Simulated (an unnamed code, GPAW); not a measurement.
# Optical spectrum of KS3Br (model structure), level by level, part 2 of 2

How far do the settings move the optical read-outs of KS3Br (model structure)? The structure is a model built here, which may or may not match a known phase. It was built so: All Cl replaced by Br and O replaced by S in the R3m structure of KClO3. The cell is first relaxed with the unnamed code.

GPAW 26.7.0; DFT, LDA, plane-wave PAW (GPAW data sets), scalar-relativistic, RPA, optical limit.

So far, electronic dielectric constant ε∞, mean over x, y and z (by symmetry where fewer were run): step 5 (dielectric function, RPA) 4.95.

**8. Bootstrap kernel with scissors of 0.5 eV**

The bootstrap kernel takes its long-range strength from the dielectric function itself, with no typed parameter.

This step: DFT, LDA, plane-wave PAW (GPAW data sets), scalar-relativistic, linear-response TDDFT with the bootstrap kernel, optical limit (GPAW 26.7.0).

File df.py:

```python
from gpaw.response.df import DielectricFunction

df = DielectricFunction('full.gpw', frequencies={'type': 'nonlinear', 'domega0': 0.03, 'omega2': 8},
                        ecut=50,
                        eta=0.2,
                        nbands=62,
                        eshift=0.5,
                        txt='df.txt')
for direction in ['x']:
    df.get_dielectric_function(xc='Bootstrap', direction=direction, filename=f'df_{direction}.csv')
```

Run with:

```sh
$ OMP_NUM_THREADS=1 python df.py
```

Numbers of over 12 decimals in the logs are rounded to 6 here.

Log:

```text
Using integrator: PointIntegrator
NonLinearFrequencyDescriptor(from 0.000 to 52.646 eV, 472 points)
Nonperiodic BCs:  [False False False]
Using integrator: PointIntegrator
NonLinearFrequencyDescriptor(from 0.000 to 52.646 eV, 472 points)
Nonperiodic BCs:  [False False False]

Calculating chi0 body with:
    Ground state adapter containing:
    Number of spins: 1
    Number of kpoints: 216
    Number of irreducible kpoints: 68
    Number of completely occupied states: 17
    Number of partially occupied states: 17

    Linear response parametrization:
    q_c: [0.0, 0.0, 0.0]
[...]
Calculating chi0 optical extensions with:
    Ground state adapter containing:
    Number of spins: 1
    Number of kpoints: 216
    Number of irreducible kpoints: 68
    Number of completely occupied states: 17
    Number of partially occupied states: 17

    Linear response parametrization:
    Number of frequency points: 472
    Planewave cutoff: 50.0
    Number of bands: 62
    Number of planewaves: 99
    Broadening (eta): 0.2
Integrating chi0 head and wings.

Symmetries of q_c:
    Direct symmetries (Uq -> q): 2
    Indirect symmetries (TUq -> q): 2
In total 4 allowed symmetries.

68 groups of equivalent kpoints. 68.518519% reduction.

Integral kind: spectral function wings
```

This step gave:

```
electronic dielectric constant ε∞ along x : 6.045
main peak of Im epsilon, first axis       : 4.168 eV
```

The runs together. Im ε against photon energy; read off at these points:

```tsv
photon energy (eV)	base run	bootstrap kernel with scissors of 0.5 eV
0.00	0	0
0.50	0.0769	0.0622
1.00	0.198	0.145
1.50	0.601	0.303
2.00	1.61	0.887
2.50	3.95	2.43
3.00	4.92	6.19
3.50	6.58	6.52
3.76	8.82	6.52
4.00	7.78	8.96
4.16	7.25	10.2
4.50	5.11	7.66
5.00	1.95	4.45
5.50	1.65	1.86
6.00	2.06	1.71
6.50	2.91	2.23
7.00	3.23	3.11
7.50	2.64	3.33
8.00	2.15	2.62
8.50	2.13	2.15
9.00	1.70	2.14
9.50	2.35	1.75
9.82	2.81	2.10
10.00	2.79	2.48
10.50	2.27	2.80
11.00	2.14	2.22
11.50	1.96	2.08
12.00	1.64	1.90
12.50	1.48	1.58
13.00	1.36	1.44
13.50	1.27	1.33
14.00	1.29	1.25
14.50	1.25	1.26
15.00	1.03	1.21
15.50	0.897	0.996
16.00	0.766	0.868
16.50	0.651	0.744
17.00	0.565	0.635
17.50	0.620	0.556
18.00	0.655	0.612
18.50	0.618	0.650
19.00	0.573	0.612
19.50	0.580	0.568
20.00	0.569	0.577
20.50	0.559	0.566
21.00	0.538	0.555
```

ε∞ along x goes from 5.89 to 6.05 and the main peak goes from 3.77 to 4.17 eV. Kernel and scissors change together here, so their effects are mixed.

**9. Fewer bands**

Transitions reach only as high as the empty bands summed, and the bands left out also lower the static response.

This step: DFT, LDA, plane-wave PAW (GPAW data sets), scalar-relativistic, RPA, optical limit (GPAW 26.7.0).

File df.py:

```python
from gpaw.response.df import DielectricFunction

df = DielectricFunction('full.gpw', frequencies={'type': 'nonlinear', 'domega0': 0.03, 'omega2': 8},
                        ecut=50,
                        eta=0.2,
                        nbands=32,
                        txt='df.txt')
for direction in ['x']:
    df.get_dielectric_function(xc='RPA', direction=direction, filename=f'df_{direction}.csv')
```

Run with:

```sh
$ OMP_NUM_THREADS=1 python df.py
```

Log:

```text
Using integrator: PointIntegrator
NonLinearFrequencyDescriptor(from 0.000 to 39.955 eV, 435 points)
Nonperiodic BCs:  [False False False]
Using integrator: PointIntegrator
NonLinearFrequencyDescriptor(from 0.000 to 39.955 eV, 435 points)
Nonperiodic BCs:  [False False False]

Calculating chi0 body with:
    Ground state adapter containing:
    Number of spins: 1
    Number of kpoints: 216
    Number of irreducible kpoints: 68
    Number of completely occupied states: 17
    Number of partially occupied states: 17

    Linear response parametrization:
    q_c: [0.0, 0.0, 0.0]
[...]
Calculating chi0 optical extensions with:
    Ground state adapter containing:
    Number of spins: 1
    Number of kpoints: 216
    Number of irreducible kpoints: 68
    Number of completely occupied states: 17
    Number of partially occupied states: 17

    Linear response parametrization:
    Number of frequency points: 435
    Planewave cutoff: 50.0
    Number of bands: 32
    Number of planewaves: 99
    Broadening (eta): 0.2
Integrating chi0 head and wings.

Symmetries of q_c:
    Direct symmetries (Uq -> q): 2
    Indirect symmetries (TUq -> q): 2
In total 4 allowed symmetries.

68 groups of equivalent kpoints. 68.518519% reduction.

Integral kind: spectral function wings
```

Numbers from this step:

```
electronic dielectric constant ε∞ along x : 5.724
main peak of Im epsilon, first axis       : 3.778 eV
```

The runs together. Im ε against photon energy; read off at these points:

```tsv
photon energy (eV)	base run	fewer bands
0.0	0	0
1.0	0.198	0.197
2.0	1.61	1.59
3.0	4.92	4.88
3.8	8.78	8.69
4.0	7.78	7.80
5.0	1.95	2.04
6.0	2.06	1.96
7.0	3.23	3.19
8.0	2.15	-
9.0	1.70	-
9.8	2.80	-
10.0	2.79	-
11.0	2.14	-
12.0	1.64	-
13.0	1.36	-
14.0	1.29	-
15.0	1.03	-
16.0	0.766	-
17.0	0.565	-
18.0	0.655	-
19.0	0.573	-
20.0	0.569	-
21.0	0.538	-
```

ε∞ along x goes from 5.89 to 5.72 and the main peak hardly moves (3.770 to 3.778 eV).

**10. Runs side by side**

Missteps, static runs and runs along another axis are left out of this table.

The series side by side:

```tsv
no.	run	electronic dielectric constant ε∞ along x	main peak of Im epsilon, first axis (eV)
1	dielectric function, RPA	5.886	3.770
2	long-range kernel, α = 0.35 with scissors of 1 eV	5.531	4.671
3	bootstrap kernel with scissors of 0.5 eV	6.045	4.168
4	fewer bands	5.724	3.778
```

**11. Results**

```
electronic dielectric constant ε∞, mean over x, y and z (by symmetry where fewer were run) (RPA) : 4.95
main peak of Im epsilon, first axis                                                              : 3.77 eV
```

In words: ε∞, missteps apart, moves most in “long-range kernel, α = 0.35 with scissors of 1 eV, E ∥ x” (-6 %), “fewer bands, E ∥ x” (-3 %) and “bootstrap kernel with scissors of 0.5 eV, E ∥ x” (+3 %). On the mesh the gap is 1.23 eV and the least direct gap 1.34 eV, so on this mesh the band edges lie at different points. Across the runs of step 10 the electronic dielectric constant ε∞ along x runs from 5.53 (long-range kernel, α = 0.35 with scissors of 1 eV) to 6.05 (bootstrap kernel with scissors of 0.5 eV). In the base spectrum excitons and phonon-assisted transitions are missing; LDA gaps are as a rule too small, which pulls the onset down and ε∞ up. Long-range and bootstrap kernels model the attraction of electron and hole only roughly. The sum runs over mesh points, so small or evenly spaced maxima can still be ripples of the mesh. The curves end at 21 eV, about where the summed bands run out. Besides steps told in other documents, this task had 1 run with a known fault of program or setting; those not told in a step above aren't shown.

[Machine, clock and banner lines and Python warnings are left out of the logs.]

[Logs are printed without paths, hosts, clocks, repeated set-up lines and the standing remarks that a program may print on its own settings, such as how far it seeks lower states.]

[Hosts, paths, dates, database ids (printed as entryN), source tags and the programs' standing remarks are cut or masked in the printed files.]
